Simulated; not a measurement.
# Collinear magnetic orders of hypothetical GdNiSn3

Wanted: the moments of hypothetical GdNiSn3 and the energy of each order that was tried.

Program: an electronic-structure code. Level of theory: PBE with U = 6 eV on Gd f; plane-wave spin-polarised DFT, collinear, default PAW files, relaxation of atoms and cell. Results are calculated unless marked as measured.

Report form: the programs' logs are mostly left out.

In doubt: couplings from runs with rigid moments are approximate, which bears on exchange couplings and what follows from them.

## 1. The structure

The structure is tetragonal, space group I4mm (No. 107). The conventional cell has a = 4.316 Å, b = 4.316 Å, c = 10.214 Å, α = 90.00°, β = 90.00°, γ = 90.00°. Nearest to Gd lie 12 Sn at 3.14 to 3.42 Å and 5 Ni at 3.46 to 3.49 Å. Nearest to Ni lie 5 Sn at 2.36 to 2.39 Å and 5 Gd at 3.46 to 3.49 Å. Nearest to Sn lie 1 Ni at 2.36 Å and 4 Sn at 2.76 Å and 4 Gd at 3.14 Å. Sn has 2 Ni at 2.39 Å and 6 Sn at 2.76 to 3.05 Å and 4 Gd at 3.27 to 3.42 Å nearest. invented: GdCoSi3 (I4mm) with Sn for Si, Ni for Co. Farther neighbours are not listed.

## 2. Coarse relaxation

Lattice and positions are set free, within the symmetry that the program keeps.

input.yaml reads:

```yaml
crystal:
  lattice:
    - [-2.157798, 2.157798, 5.106812]
    - [2.157798, -2.157798, 5.106812]
    - [2.157798, 2.157798, -5.106812]
  atoms:
    - { symbol: Gd, position: [0.002441, 0.002441, 0.0], spin: 7.0 }
    - { symbol: Ni, position: [0.661177, 0.661177, 0.0], spin: 1.0 }
    - { symbol: Sn, position: [0.429784, 0.429784, 0.0] }
    - { symbol: Sn, position: [0.261799, 0.761799, 0.5] }
    - { symbol: Sn, position: [0.761799, 0.261799, 0.5] }
magnetization:
  spin_polarized: true
kpoints:
  mp_grid: { grid: [8, 8, 8] }
hamiltonian:
  xc: pbe
  hubbard: { sites: [{ species: Gd, l: f, u_eff: 6.0 }] }
scf:
  occupations: { method: fermi_dirac, width: 0.1 }
  lower_state_search: "off"
relax:
  adjacent_minimum: "off"
  f_tol: 0.05
  max_steps: 40
  cell: { stress_tol: 0.5 }
```

Launch:

```console
$ dft run input.yaml --threads 2 --pin off --max-ram 5120MiB --backend cpu --events-out ev --progress --plain --runs-dir out
```

Elapsed: 4.8 min, on 2 threads of Arm Neoverse V2, shared host; peak memory 1 GiB.

Step by step:

```tsv
step	energy less that of the first step (eV)	largest force component (eV/Å)	pressure (GPa)	volume (Å³)
1	0.0000	2.2417	27.71	95.11
2	-1.5808	0.3338	8.30	108.80
3	-1.8067	0.3725	2.77	115.14
4	-1.8592	0.2970	0.09	118.93
5	-1.8743	0.2476	-0.53	119.93
6	-1.8923	0.0626	-0.60	120.39
7	-1.8949	0.0255	-0.16	119.84
8*	-1.9255	0.0291	0.26	119.84
```

Relaxation steps marked * repeat the geometry before them on a plane-wave basis chosen anew for their cell, so energy and pressure can jump there.

Forces are held to the 8 operations that the run works with; a distortion that breaks them can't arise in this run.

```tsv
conventional cell, symmetrised	before	after	change
a (Å)	4.316	4.754	+10.2 %
b (Å)	4.316	4.754	+10.2 %
c (Å)	10.214	10.604	+3.8 %
volume (Å³/atom)	19.02	23.97	+26.0 %
```

The atoms that moved most (Å, as changes of fractional coordinates times the final cell):

```tsv
atom	dx	dy	dz	length
Gd1	0.000	0.000	-0.166	0.166
Ni2	0.000	0.000	0.158	0.158
Sn3	0.000	0.000	0.144	0.144
Sn4	0.000	0.000	-0.068	0.068
Sn5	0.000	0.000	-0.068	0.068
```

The relaxed structure:

```xyz
5
Lattice="-2.3771 2.3771 5.3021 2.3771 -2.3771 5.3021 2.3771 2.3771 -5.3021" Properties=species:S:1:pos:R:3 pbc="T T T"
Gd    0.0000    0.0000   -0.1398
Ni    0.0000    0.0000    7.1689
Sn    0.0000    0.0000    4.7012
Sn    2.3771    0.0000    2.7084
Sn    0.0000    2.3771    2.7084
```

The relaxation ends with a largest force component of 0.029 eV/Å and a pressure of 0.26 GPa.

## 3. Relaxation

This relaxation starts from the cell in which the run before ended, with a plane-wave basis chosen for that cell.

input.yaml, the sections that differ from step 2:

```yaml
crystal:
  lattice:
    - [-2.37710228, 2.37710228, 5.30211021]
    - [2.37710228, -2.37710228, 5.30211021]
    - [2.37710228, 2.37710228, -5.30211021]
  atoms:
    - { symbol: Gd, position: [0.98681195, 0.98681195, 0.0], spin: 7.0 }
    - { symbol: Ni, position: [0.67604508, 0.67604508, 0.0], spin: 1.0 }
    - { symbol: Sn, position: [0.4433324, 0.4433324, 0.0] }
    - { symbol: Sn, position: [0.25540529, 0.75540529, 0.5] }
    - { symbol: Sn, position: [0.75540529, 0.25540529, 0.5] }
kpoints:
  mp_grid: { grid: [10, 10, 10] }
relax:
  adjacent_minimum: "off"
  f_tol: 0.01
  max_steps: 60
  cell: {}
# magnetization, hamiltonian, scf: as in step 2
```

The job ended after 6.3 min (2 threads; peak memory 1.3 GiB; 12 min of CPU time).

The steps of the relaxation:

```tsv
step	energy less that of the first step (eV)	largest force component (eV/Å)	pressure (GPa)	volume (Å³)
1	0.0000	0.0362	0.23	119.84
2	0.0007	0.0912	-0.25	120.77
3	-0.0004	0.0170	0.01	120.28
4	-0.0004	0.0130	-0.01	120.32
5	-0.0005	0.0021	-0.01	120.35
6*	-0.0006	0.0021	-0.01	120.35
```

Relaxation steps marked * repeat the geometry before them on a plane-wave basis chosen anew for their cell, so energy and pressure can jump there. Relaxation step 2 was tried and not accepted.

The run keeps the 8 symmetry operations that it works with, so distortions that break them were not tested.

```tsv
conventional cell, symmetrised	before	after	change
a (Å)	4.754	4.763	+0.2 %
b (Å)	4.754	4.763	+0.2 %
c (Å)	10.604	10.612	+0.1 %
volume (Å³/atom)	23.97	24.07	+0.4 %
```

The atoms that moved most (Å, as changes of fractional coordinates times the final cell):

```tsv
atom	dx	dy	dz	length
Gd1	0.000	0.000	-0.011	0.011
Ni2	0.000	0.000	0.008	0.008
Sn3	0.000	0.000	0.007	0.007
```

The relaxed structure:

```xyz
5
Lattice="-2.3813 2.3813 5.3059 2.3813 -2.3813 5.3059 2.3813 2.3813 -5.3059" Properties=species:S:1:pos:R:3 pbc="T T T"
Gd    0.0000    0.0000   10.4605
Ni    0.0000    0.0000    7.1818
Sn    0.0000    0.0000    4.7115
Sn    2.3813    0.0000    2.7086
Sn    0.0000    2.3813    2.7086
```

The cell grew by 0.4 % in volume. From the first step to the last the energy fell by 0.001 eV, across changes of basis, and the largest move was 0.011 Å (Gd1).

## 4. Run 1 (ferro ++)

A self-consistent run from these starting moments shows which magnetic state they lead to.

All moments start parallel, the simplest order.

input.yaml, the sections that differ from step 3:

```yaml
crystal:
  lattice:
    - [-2.3812853, 2.3812853, 5.30588743]
    - [2.3812853, -2.3812853, 5.30588743]
    - [2.3812853, 2.3812853, -5.30588743]
  atoms:
    - { symbol: Gd, position: [0.98574269, 0.98574269, 0.0], spin: 7.0 }
    - { symbol: Ni, position: [0.67677329, 0.67677329, 0.0], spin: 1.0 }
    - { symbol: Sn, position: [0.44398889, 0.44398889, 0.0] }
    - { symbol: Sn, position: [0.25524757, 0.75524757, 0.5] }
    - { symbol: Sn, position: [0.75524757, 0.25524757, 0.5] }
checkpoint:
  write: ground.run
  compress: false
  write_wavefunctions: false
  write_every: 100000
output:
  write_density: true
  write_potential: true
  elf: true
  volumetric_format: npy
# magnetization, kpoints, hamiltonian, scf: as in step 3
# relax: removed
```

Run time: 99 s. Hardware: 2 threads; peak memory 1.2 GiB; 3.2 min of CPU time.

Site moment by atom:

```tsv
atom	site moment (μB)
Gd1	7.17
Ni2	0.00
Sn3	-0.01
Sn4	-0.01
Sn5	-0.01
```

The run ends ferromagnetic, with moments up to 7.17 μB; some typed moments fell under 0.15 μB.

Spin density in the ac plane of the conventional cell at fractional y = 0.000, with atoms of Gd and Ni and Sn within 0.2 Å of it.

Values in e/Å³, 24 rows by 14 columns, each cell a mean:
```
12  5  1  0  0  0  0  0  0  0  0  0  2  9
 3  1  0  0  0  0  0  0  0  0  0  0  0  2
 0  0  0  0  0  0  0  0  0  0  0  0  0  0
 0  0  0  0  0  0  0  0  0  0  0  0  0  0
 0  0  0  0  0  0  0  0  0  0  0  0  0  0
 0  0  0  0  0  0  0  0  0  0  0  0  0  0
 0  0  0  0  0  0  0  0  0  0  0  0  0  0
 0  0  0  0  0  0  0  0  0  0  0  0  0  0
 0  0  0  0  0  0  0  0  0  0  0  0  0  0
 0  0  0  0  0  0  0  0  0  0  0  0  0  0
 0  0  0  0  0  0  0  0  0  0  0  0  0  0
 0  0  0  0  0  0  0  0  0  0  0  0  0  0
 0  0  0  0  0  0  0  0  0  0  0  0  0  0
 0  0  0  0  0  0  0  0  0  0  0  0  0  0
 0  0  0  0  0  0  0  0  0  0  0  0  0  0
 0  0  0  0  0  0  0  0  0  0  0  0  0  0
 0  0  0  0  0  0  0  0  0  0  0  0  0  0
 0  0  0  0  0  0  0  0  0  0  0  0  0  0
 0  0  0  0  0  0  0  0  0  0  0  0  0  0
 0  0  0  0  0  0  0  0  0  0  0  0  0  0
 0  0  0  0  0  0  0  0  0  0  0  0  0  0
 0  0  0  0  0  0  0  0  0  0  0  0  0  0
 1  0  0  0  0  0  0  0  0  0  0  0  0  1
 9  4  0  0  0  0  0  0  0  0  0  0  2  7
```
Columns run along a (4.8 Å), rows up along c (10.6 Å), edges of the conventional cell, whose origin can differ from the input's. Atoms in or near the plane, at fractional coordinates: Gd at (0.00, 0.99), Ni at (0.00, 0.68), Sn at (0.00, 0.44), Sn at (0.50, 0.26), Sn at (0.50, 0.76).

Valence density in the ac plane of the conventional cell at fractional y = 0.000, with atoms of Gd and Ni and Sn within 0.2 Å of it. It is the smooth field of the valence electrons, not physical close to the nuclei.

Ten steps, logarithmic in the rise over the least value, from '_' (0 e/Å³) to '@' (44 e/Å³), each cell a mean:
```
##**--..______________::++**
++==::________________..--++
::..____________________....
__________........__________
________..--==++==::________
....__..::==####++--..__....
##==::....--++**++::....--**
@@##--......::--::......++@@
##++::________________..--##
::..____________________..::
....____________________....
--::..________________..::--
**++::..______________..==**
##++--..______________..==**
==--..________________..::==
....______........______....
________..--==++==::________
________..==####++--..______
________..--++**++::________
__________..::--::..________
____________________________
..________________________..
==--..________________..::==
**++--..______________::==**
```
Columns run along a (4.8 Å), rows up along c (10.6 Å), edges of the conventional cell, whose origin can differ from the input's. Atoms in or near the plane, at fractional coordinates: Gd at (0.00, 0.99), Ni at (0.00, 0.68), Sn at (0.00, 0.44), Sn at (0.50, 0.26), Sn at (0.50, 0.76).

ELF in the ac plane of the conventional cell at fractional y = 0.000, with atoms of Gd and Ni and Sn within 0.2 Å of it. It is the smooth field of the valence electrons, not physical close to the nuclei.

Values, 24 rows by 14 columns, each cell a mean:
```
0.44 0.77 0.73 0.34 0.09 0.13 0.20 0.22 0.17 0.09 0.17 0.57 0.81 0.61
0.79 0.75 0.51 0.19 0.13 0.26 0.36 0.38 0.32 0.18 0.12 0.34 0.67 0.79
0.47 0.36 0.19 0.14 0.28 0.40 0.43 0.43 0.43 0.35 0.19 0.13 0.27 0.43
0.20 0.20 0.22 0.32 0.38 0.36 0.32 0.31 0.34 0.38 0.37 0.26 0.20 0.20
0.30 0.31 0.36 0.41 0.35 0.26 0.14 0.12 0.21 0.32 0.39 0.40 0.33 0.30
0.21 0.22 0.30 0.39 0.32 0.15 0.02 0.00 0.07 0.26 0.36 0.35 0.24 0.21
0.38 0.28 0.22 0.33 0.34 0.22 0.07 0.05 0.13 0.29 0.36 0.26 0.24 0.35
0.62 0.39 0.22 0.27 0.38 0.34 0.28 0.27 0.31 0.37 0.35 0.21 0.29 0.53
0.43 0.31 0.19 0.23 0.37 0.40 0.38 0.38 0.39 0.40 0.31 0.18 0.24 0.38
0.24 0.23 0.23 0.27 0.29 0.30 0.30 0.30 0.30 0.30 0.29 0.25 0.22 0.23
0.34 0.35 0.38 0.37 0.30 0.21 0.15 0.15 0.18 0.26 0.35 0.38 0.36 0.34
0.23 0.29 0.35 0.40 0.38 0.25 0.15 0.13 0.19 0.32 0.41 0.37 0.32 0.25
0.02 0.11 0.28 0.36 0.43 0.35 0.25 0.23 0.30 0.41 0.40 0.33 0.19 0.05
0.01 0.08 0.26 0.36 0.45 0.43 0.39 0.38 0.41 0.46 0.41 0.31 0.17 0.02
0.15 0.22 0.31 0.39 0.47 0.46 0.44 0.43 0.45 0.47 0.44 0.34 0.27 0.18
0.31 0.33 0.36 0.41 0.39 0.34 0.32 0.31 0.33 0.36 0.41 0.39 0.34 0.32
0.33 0.33 0.33 0.33 0.30 0.25 0.14 0.12 0.20 0.29 0.31 0.33 0.32 0.33
0.21 0.22 0.25 0.28 0.29 0.16 0.02 0.00 0.07 0.26 0.29 0.27 0.23 0.21
0.16 0.18 0.25 0.31 0.31 0.23 0.07 0.05 0.14 0.29 0.31 0.28 0.20 0.17
0.15 0.17 0.24 0.34 0.36 0.33 0.29 0.27 0.31 0.35 0.36 0.29 0.20 0.16
0.11 0.11 0.15 0.26 0.36 0.39 0.38 0.38 0.39 0.38 0.31 0.20 0.13 0.11
0.36 0.26 0.13 0.10 0.17 0.26 0.30 0.30 0.28 0.22 0.13 0.11 0.20 0.33
0.77 0.69 0.44 0.14 0.06 0.10 0.14 0.14 0.12 0.08 0.08 0.29 0.60 0.75
0.57 0.79 0.71 0.31 0.07 0.08 0.12 0.12 0.10 0.06 0.15 0.54 0.80 0.68
```
Columns run along a (4.8 Å), rows up along c (10.6 Å), edges of the conventional cell, whose origin can differ from the input's. Atoms in or near the plane, at fractional coordinates: Gd at (0.00, 0.99), Ni at (0.00, 0.68), Sn at (0.00, 0.44), Sn at (0.50, 0.26), Sn at (0.50, 0.76).

## 5. Order 2, typed as antiferro q=(0,0,1/2) +−+−

Wavevectors q are in fractions of the reciprocal vectors of the first cell as typed.

Opposed moments come next; the k mesh has the same density, so that energies compare.

The cell is doubled to 10 atoms to hold this order.

input.yaml, the sections that differ from step 4:

```yaml
crystal:
  lattice:
    - [-2.3812853, 2.3812853, 5.30588743]
    - [2.3812853, -2.3812853, 5.30588743]
    - [4.7625706, 4.7625706, -10.61177486]
  atoms:
    - { symbol: Gd, position: [0.98574269, 0.98574269, 0.0], spin: 7.0 }
    - { symbol: Gd, position: [0.98574269, 0.98574269, 0.5], spin: -7.0 }
    - { symbol: Ni, position: [0.67677329, 0.67677329, 0.0], spin: 1.0 }
    - { symbol: Ni, position: [0.67677329, 0.67677329, 0.5], spin: -1.0 }
    - { symbol: Sn, position: [0.44398889, 0.44398889, 0.0] }
    - { symbol: Sn, position: [0.44398889, 0.44398889, 0.5] }
    - { symbol: Sn, position: [0.25524757, 0.75524757, 0.25] }
    - { symbol: Sn, position: [0.25524757, 0.75524757, 0.75] }
    - { symbol: Sn, position: [0.75524757, 0.25524757, 0.25] }
    - { symbol: Sn, position: [0.75524757, 0.25524757, 0.75] }
kpoints:
  mp_grid: { grid: [10, 10, 5] }
# magnetization, hamiltonian, scf, checkpoint: as in step 4
# output: removed
```

Wall time 3.5 min (2 threads); peak memory 3.2 GiB.

Site moment by atom:

```tsv
atom	site moment (μB)
Gd1	7.17
Gd2	-7.17
Ni3	-0.01
Ni4	0.01
Sn5	0.00
Sn6	0.00
Sn7	0.00
Sn8	0.00
Sn9	0.00
Sn10	0.00
```

The run ends antiferromagnetic, with moments up to 7.17 μB; some typed moments fell under 0.15 μB, 0.185 meV an atom above the first run in free energy.

## 6. Run 3 (antiferro q=(1/2,1/2,1/2) +−+−)

This order needs a doubled cell of 10 atoms.

This run holds the same structure in another cell (a 6.284 → 12.569 Å, b 6.284 → 10.612 Å, c 12.569 → 4.763 Å, α 135.5 → 90.0°, β 135.5 → 67.7°, γ 64.8 → 32.4°).

input.yaml, the sections that differ from step 5:

```yaml
crystal:
  lattice:
    - [-4.7625706, 4.7625706, 10.61177486]
    - [0.0, 0.0, 10.61177486]
    - [0.0, 4.7625706, 0.0]
  atoms:
    - { symbol: Gd, position: [0.0, 0.98574269, 0.0], spin: 7.0 }
    - { symbol: Gd, position: [0.5, 0.98574269, 0.0], spin: -7.0 }
    - { symbol: Ni, position: [0.0, 0.67677329, 0.0], spin: 1.0 }
    - { symbol: Ni, position: [0.5, 0.67677329, 0.0], spin: -1.0 }
    - { symbol: Sn, position: [0.0, 0.44398889, 0.0] }
    - { symbol: Sn, position: [0.5, 0.44398889, 0.0] }
    - { symbol: Sn, position: [0.5, 0.75524757, 0.5] }
    - { symbol: Sn, position: [0.0, 0.75524757, 0.5] }
    - { symbol: Sn, position: [0.0, 0.25524757, 0.5] }
    - { symbol: Sn, position: [0.5, 0.25524757, 0.5] }
kpoints:
  mp_grid: { grid: [5, 10, 10] }
# magnetization, hamiltonian, scf, checkpoint: as in step 5
```

Run time: 2.3 min. Hardware: 2 threads; peak memory 2.3 GiB.

Site moment by atom:

```tsv
atom	site moment (μB)
Gd1	7.16
Gd2	-7.16
Ni3	-0.01
Ni4	0.01
Sn5	0.01
Sn6	-0.01
Sn7	0.00
Sn8	0.00
Sn9	0.00
Sn10	0.00
```

The run ends antiferromagnetic, with moments up to 7.16 μB; some typed moments fell under 0.15 μB, 0.445 meV an atom above the first run in free energy.

## 7. Order 4, typed as antiferro q=(1/2,1/2,1/2) +−−+

This order needs a doubled cell of 10 atoms.

Changes to input.yaml since step 6:

```diff
@@ -8,4 +8,4 @@
     - { symbol: Gd, position: [0.5, 0.98574269, 0.0], spin: -7.0 }
-    - { symbol: Ni, position: [0.0, 0.67677329, 0.0], spin: 1.0 }
-    - { symbol: Ni, position: [0.5, 0.67677329, 0.0], spin: -1.0 }
+    - { symbol: Ni, position: [0.0, 0.67677329, 0.0], spin: -1.0 }
+    - { symbol: Ni, position: [0.5, 0.67677329, 0.0], spin: 1.0 }
     - { symbol: Sn, position: [0.0, 0.44398889, 0.0] }
```

It took 2.3 min on 2 threads; peak memory 2.3 GiB; 4.6 min of CPU time.

The run ends antiferromagnetic, with moments up to 7.16 μB; some typed moments fell under 0.15 μB, 0.445 meV an atom above the first run in free energy.

## 8. Ranking

Lowest of the starts tried; no proof of the ground state; magnetic atoms are those with over 0.25 μB in the lowest state with moments; «order kept» is no where a typed moment turned over or fell under 0.15 μB. Ranking, by row:

```tsv
typed order	final state	order kept	energy over the lowest (meV an atom)	energy (meV a magnetic atom)	largest moment (μB)	net moment (μB a cell)	atoms
ferro ++	ferromagnetic	no	0	0	7.168	7.239	5
antiferro q=(0,0,1/2) +-+-	antiferromagnetic	no	0.185	0.927	7.17	0	10
antiferro q=(1/2,1/2,1/2) +-+-	antiferromagnetic	no	0.445	2.227	7.162	0	10
antiferro q=(1/2,1/2,1/2) +--+	antiferromagnetic	no	0.445	2.227	7.162	0	10
```

## 9. Results

* lowest state found: ferromagnetic (typed ferro ++)
* largest site moment in that state: 7.17 μB
* net moment a cell in that state: 7.24 μB
* next state: antiferromagnetic, 0.927 meV a magnetic atom higher

Of the runs that finished, the ferromagnetic state from the start «ferro ++» lies lowest, with moments up to 7.17 μB, 0.93 meV a magnetic atom below the next, an antiferromagnetic state. The two lowest states lie so close that the mesh, the functional or spin–orbit coupling could swap them. A coupling run on the lowest state with moments reads a negative rotation (-3.0 meV a cell at q = (0.25, -0.25, 0.25) of its cell, a point of a coarse mesh), so another order, collinear or not, may lie lower; for orders in the ranking the self-consistent energies outweigh this reading. These are free energies at a smearing of 0.1 eV. Over both relaxations the volume changed by +26.5 %. The shortest Ni–Ni distance went from 4.32 to 4.76 Å.

Caveats: Only free energies at a smearing of 0.1 eV are compared; with states at the Fermi level the differences shift at zero width. Only the starts of this study were tried, which is no proof of the ground state: further patterns and wavevectors are not in the ranking. The program's own search for lower states was off in the run that this rests on. The 4f shell is half filled, so it carries no orbital moment to first order.

[Logs and program files are shortened in this print: banners, set-up blocks, solver, clock and traceback lines can be left out without a mark of their own.]

[Logs are printed without paths, hosts, clocks, repeated set-up lines and the standing remarks that a program may print on its own settings, such as how far it seeks lower states.]

[Hosts, paths, dates, database ids (printed as entryN), source tags and the programs' standing remarks are cut or masked in the printed files.]

[Where a cell is said to come from a database of computed structures, the database is the Materials Project.]
